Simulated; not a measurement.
# MgH2 (Pbcn): V_H, q = 0, part 2 of 2

Aim: the structure, spin and electronic states of V_H in MgH2 (Pbcn) with charge 0. The model is a cell of 96 host atoms with 1 H taken out.

Plane-wave PAW DFT, PBEsol; relaxation and single points of a defect supercell.

So far: The starting structure; Geometry, PBEsol.

### Step 3. Single point on the relaxed structure

Level of this step: plane-wave PAW DFT, PBEsol; single point of a neutral defect supercell on the structure relaxed with PBEsol.

The relaxed structure is kept and the sampling changed to a 2×2×2 shifted mesh. This run also reports how far each state near the gap is spread, and the spin density at the nuclei.

The sampling is now a 2×2×2 shifted mesh.

Input file q0_M1.point/input.yaml:

```yaml
crystal:
  checkpoint: "../q0_M1.relax.run"
  host: checkpoint
basis:
  ecutwfc: 420
  xc_grid: 2
hamiltonian:
  xc: pbesol
kpoints:
  mp_grid: { grid: [2, 2, 2], shift: [0.5, 0.5, 0.5] }
magnetization:
  spin_polarized: true
  initial_magnetization: 1
  spin_locking: { lock_magnetization: hard }
scf:
  occupations: { method: fermi_dirac, width: 0.01 }
  max_iter: 80
output:
  forces: true
  eigenvalues: true
  charged_corrections:
    epsilon: [4.23, 4.33, 4.34]
    static_epsilon: [11.82, 11.4, 11.83]
    defect_position: [0.635002, 0.446964, 0.53945]
  eigenstates: { localisation: true }
  populations: true
  efg: {}
checkpoint:
  read: "../q0_M1.relax.run"
  write: "../q0_M1.point.run"
  compress: false
  write_wavefunctions: false
  write_every: 100000
```

Run with:

```console
$ dft run input.yaml --threads 4 --pin off --max-ram 7536MiB --backend cpu --events-out ev --progress --plain --runs-dir out
```

Numbers of over 12 decimals in the logs are rounded to 6 here.

Log:

```text
[...]
crystal.checkpoint: the structure is that of <dir>, a `relax` run, at its step 4: its result, under pbesol at a charge of 0 e; 95 atoms read, 0 with a starting moment; crystal.structure_sha256 for this input is
[...]
Crystal: 95 atoms, lattice volume = 945.341 Å³
Basis set: ecut = 420 eV, 18469 PW (Γ), exchange–correlation on 120×150×144 points (8 copies of the dense FFT grid, shifted against one another)
Bands: 287, of which v1, the nominal top of the filled ones, is band 192 counted from 1 (191 counted from 0)
Symmetry: 1 space group operations
[...]
k-points: 4 of 8 (time reversal used)
[...]
Starting moments: Σ|m| = 1 μB on 95 of 95 sites; this step starts from the density that it was given
[...]
SCF iter   5: F=-62187.867799 eV  HF=-62187.867799 eV  |F-HF|=1.07e-9  |Δ(HF+E_count)|=   2.39e-8  Δρ=2.04e-7 (↑1.83e-7 ↓2.04e-7)  dr2=7.96e-10  dr2_m=1.05e-10  M=1.000 μB ∫|m|=1.032 μB  ethr=4.31e-12  ⟨swp⟩=3.5  Hψ=4800  notcnv=0
SCF 1 converged in 5 iterations: F = -62187.867799 eV  dr2 = 7.96e-10
[...]
SCF converged after 5 iterations
Magnetization: 1.0000 μB (192.0000 up, 191.0000 down)
Absolute magnetization: 1.0316 μB (∫|ρ↑−ρ↓|, with the PAW one-centre terms)
[...]
Per-site moments (μB) at R_I (Å): [(0.000649914, 0.784866), (0.000328378, 0.785380), (0.000271923, 0.785080), [... 92 left out ...]
Free energy (F): -62187.867799 eV
[...]
Internal energy: -62187.867799 eV  (E = F + TS)
E sigma→0 (E₀):  -62187.867799 eV
Fermi energy:    4.830935 (↑ 5.210341, ↓ 3.708948) eV
[...]
--- Forces (eV/Å), atoms counted from 1 ---
  atom   1  Mg    -0.01001135     0.00133973    -0.00305289
  atom   2  Mg     0.00184244    -0.00544183     0.00223156
  [... 30 atoms left out ...]
  atom  33  H      0.01155829    -0.00234924     0.01208255
  [... 15 atoms left out ...]
  atom  49  Mg     0.00775536    -0.00793913    -0.01352050
  [... 12 atoms left out ...]
  atom  62  Mg    -0.00592121     0.00959380     0.00108584
  [... 2 atoms left out ...]
  atom  65  H     -0.00563882    -0.00305698    -0.00358453
  [... 3 atoms left out ...]
  atom  69  H      0.00224169    -0.00167202    -0.00064028
  [... 10 atoms left out ...]
  atom  80  H     -0.00299112     0.00318541     0.00611735
  [... 2 atoms left out ...]
  atom  83  H     -0.00501772    -0.00332630     0.01757803
  [... 2 atoms left out ...]
  atom  86  Mg    -0.00023218    -0.00224178     0.00441669
  [... 6 atoms left out ...]
  atom  93  H     -0.00113399    -0.00307742     0.00211453
  [... 1 atom left out ...]
  atom  95  H     -0.00859411     0.00105457    -0.01585323
  max |Σ_I F_I| component: 8.32e-6 eV/Å
--- PAW observables at the nuclei: V_zz in 10²¹ V/m², potentials from the cell's mean, atoms counted from 1 ---
  [... 64 lines on atoms farther from the defect left out ...]
  atom  33  H  V_zz =    -0.535124   η = 0.6792   by run symmetry: allowed
            electrostatic potential = -38.598399 V   contact ρ = 2.855062 e/Å³   contact ρ_s (e/Å³): all electrons +0.014569, valence +0.014635
  [... 30 lines on atoms farther from the defect left out ...]
  atom  49  Mg V_zz =    +0.676587   η = 0.6490   by run symmetry: allowed
[...]
atom  62  Mg V_zz =    +0.808990   η = 0.2773   by run symmetry: allowed
[...]
atom  65  H  V_zz =    -0.530188   η = 0.6969   by run symmetry: allowed
[...]
atom  69  H  V_zz =    -0.511707   η = 0.7125   by run symmetry: allowed
[...]
atom  80  H  V_zz =    -0.503664   η = 0.4415   by run symmetry: allowed
[...]
atom  83  H  V_zz =    -0.509295   η = 0.7529   by run symmetry: allowed
[...]
atom  86  Mg V_zz =    +0.521523   η = 0.6215   by run symmetry: allowed
[...]
atom  93  H  V_zz =    -0.524562   η = 0.7332   by run symmetry: allowed
[...]
atom  95  H  V_zz =    -0.518549   η = 0.6699   by run symmetry: allowed
[...]
--- Band table (eV; the first three rows and the last of 8) ---
[...]
[... further k-points left out ...]
--- Löwdin populations: 95 sites ---
  site symbol       q [e]    m [muB]
     0     Mg      8.5724     0.0012
     1     Mg      8.5724     0.0009
  [... 30 atoms left out ...]
    32      H      1.6672     0.0027
  [... 15 atoms left out ...]
    48     Mg      8.6944     0.1429
  [... 12 atoms left out ...]
    61     Mg      8.7399     0.2129
  [... 2 atoms left out ...]
    64      H      1.6652     0.0073
  [... 3 atoms left out ...]
    68      H      1.6642     0.0123
  [... 10 atoms left out ...]
    79      H      1.6603     0.0236
  [... 2 atoms left out ...]
    82      H      1.6654     0.0087
  [... 2 atoms left out ...]
    85     Mg      8.6536     0.0820
  [... 6 atoms left out ...]
    92      H      1.6665     0.0118
  [... 1 atom left out ...]
    94      H      1.6657     0.0064
  spilling = 0.008083 (of n_electrons = 383.000000)
```

The job ended after 2.7 min (4 threads of Arm Neoverse V1, shared host; peak memory 5.2 GiB).

The column dr2 measures how far the density is from self-consistency, as an energy; F and HF (Harris–Foulkes) agree once it is small.

Under PBEsol at a 2×2×2 shifted mesh the largest force component on this structure is 0.02 eV/Å.

From eigenstates.tsv, first k-point; energies on the run's zero. The participation number counts the atoms that a state is spread over, of 95; bands count from 0.

| spin | band | energy (eV) | occupation | participation | largest share on | share |
| --- | --- | --- | --- | --- | --- | --- |
| down | 185 | 1.837 | 1.00 | 53.4 | H47 | 0.04 |
| down | 186 | 1.873 | 1.00 | 46.5 | H33 | 0.05 |
| down | 187 | 1.928 | 1.00 | 54.5 | H83 | 0.04 |
| down | 188 | 1.980 | 1.00 | 56.7 | H59 | 0.03 |
| down | 189 | 2.023 | 1.00 | 55.9 | H79 | 0.04 |
| down | 190 | 2.064 | 1.00 | 63.2 | H12 | 0.03 |
| down | 191 | 5.373 | 0.00 | 16.7 | Mg62 | 0.15 |
| down | 192 | 6.143 | 0.00 | 92.3 | Mg38 | 0.01 |
| down | 193 | 6.321 | 0.00 | 93.4 | H53 | 0.01 |
| down | 194 | 6.511 | 0.00 | 90.7 | H89 | 0.02 |
| down | 195 | 6.621 | 0.00 | 91.2 | H78 | 0.01 |
| up | 186 | 1.861 | 1.00 | 46.3 | H33 | 0.05 |
| up | 187 | 1.917 | 1.00 | 53.7 | H83 | 0.04 |
| up | 188 | 1.970 | 1.00 | 56.7 | H59 | 0.03 |
| up | 189 | 2.014 | 1.00 | 53.7 | H79 | 0.04 |
| up | 190 | 2.055 | 1.00 | 62.1 | H12 | 0.03 |
| up | 191 | 4.312 | 1.00 | 12.3 | Mg62 | 0.19 |
| up | 192 | 6.112 | 0.00 | 93.0 | Mg28 | 0.01 |
| up | 193 | 6.293 | 0.00 | 93.5 | H95 | 0.01 |
| up | 194 | 6.475 | 0.00 | 92.6 | Mg49 | 0.02 |
| up | 195 | 6.590 | 0.00 | 92.2 | H33 | 0.01 |
| up | 196 | 6.689 | 0.00 | 89.0 | H80 | 0.02 |

Under PBEsol at the first k-point of a 2×2×2 shifted mesh, the highest filled state is spin up, spread over 12 of 95 atoms, and the lowest empty one, 1.06 eV above it, is spin down, spread over 17 of 95 atoms.

Löwdin populations of the atoms near the centre, and their excess over far atoms of the same element, which can also hold differences between inequivalent host sites (the log counts sites from 0):

| atom | distance from the centre (Å) | electrons | excess |
| --- | --- | --- | --- |
| Mg62 | 1.88 | 8.740 | 0.167 |
| Mg49 | 1.94 | 8.694 | 0.122 |
| Mg86 | 2.04 | 8.654 | 0.081 |
| H80 | 2.43 | 1.660 | -0.010 |
| H65 | 2.65 | 1.665 | -0.005 |
| H69 | 2.68 | 1.664 | -0.006 |
| H83 | 2.69 | 1.665 | -0.004 |
| H93 | 2.70 | 1.666 | -0.003 |

The atoms' spheres hold 0.17 of the 1 μB, none over 0.02 μB.

Isotropic hyperfine couplings from the contact spin densities (Fermi contact term with core polarisation, no dipolar part), the largest:

| atom | isotope | distance from the centre (Å) | contact spin density (e/Å³) | A (MHz) |
| --- | --- | --- | --- | --- |
| Mg62 | 25Mg | 1.88 | 1.42 | -57.5 |
| Mg49 | 25Mg | 1.94 | 0.932 | -37.8 |
| H80 | 1H | 2.43 | 0.0278 | 18.4 |
| Mg86 | 25Mg | 2.04 | 0.392 | -15.9 |
| H93 | 1H | 2.70 | 0.0222 | 14.7 |
| H69 | 1H | 2.68 | 0.0213 | 14.1 |
| H65 | 1H | 2.65 | 0.0172 | 11.4 |
| H7 | 1H | 2.83 | 0.0147 | 9.8 |
| H33 | 1H | 2.80 | 0.0146 | 9.7 |
| H17 | 1H | 2.95 | 0.0132 | 8.7 |

From the caveats of place-levels on the PBEsol run of this state at a 2×2×2 shifted mesh, each cut to its opening words:

- charge 0 (1 μB): flagged: stability check not made

### Step 4. Outcome

```json
{
 "charge": "0",
 "total moment": "1.00 μB, locked in the input",
 "energy gained in the first finished relaxation of this state as set up": "0.56 eV, from the randomly displaced start",
 "largest displacement from the ideal sites": "0.04 Å",
 "atoms nearest to the centre": "Mg 1.88, Mg 1.94, Mg 2.04, H 2.43, H 2.65, H 2.68, H 2.69, H 2.70, H 2.71 Å",
 "highest filled state at the first k-point": "spin up, spread over 12 of 95 atoms",
 "lowest empty state at the first k-point": "1.06 eV above it, spin down, spread over 17 of 95 atoms",
 "largest contact hyperfine coupling": "-58 MHz (25Mg, Mg62)"
}
```

**Reading.** At charge 0 the cell relaxes by 0.56 eV from its start (a figure that depends in part on that start) in its first finished relaxation; after the last one (PBEsol) atoms stand up to 0.04 Å from the ideal sites; at the first k-point the highest filled state is spread over 12 of 95 atoms and the lowest empty one lies 1.06 eV above it. place-levels (PBEsol) holds charge 0 at 1 μB, and puts (+1/0) at 2.27 eV and (0/−1) at 2.69 eV above the valence top, with a gap of 3.40 eV. The energy fell by 0.559 eV from the randomly displaced start; against the sites as typed, Mg86 ends farthest off, by 0.04 Å, once the mean shift is taken out. What this leaves open: the images are only 9.0 Å apart; PBEsol makes the gap too small and tends to spread out bound carriers.

[Logs are printed without paths, hosts, clocks, repeated set-up lines and the standing remarks that a program may print on its own settings, such as how far it seeks lower states.]

[Hosts, paths, dates, database ids (printed as entryN), source tags and the programs' standing remarks are cut or masked in the printed files.]

[A defect's name tells the site on which it was built; relaxed atoms can leave that site.]

[For some hosts the program warned that the k-mesh of the response run may be too coarse for force constants and the static dielectric constant; such warnings are not shown here.]
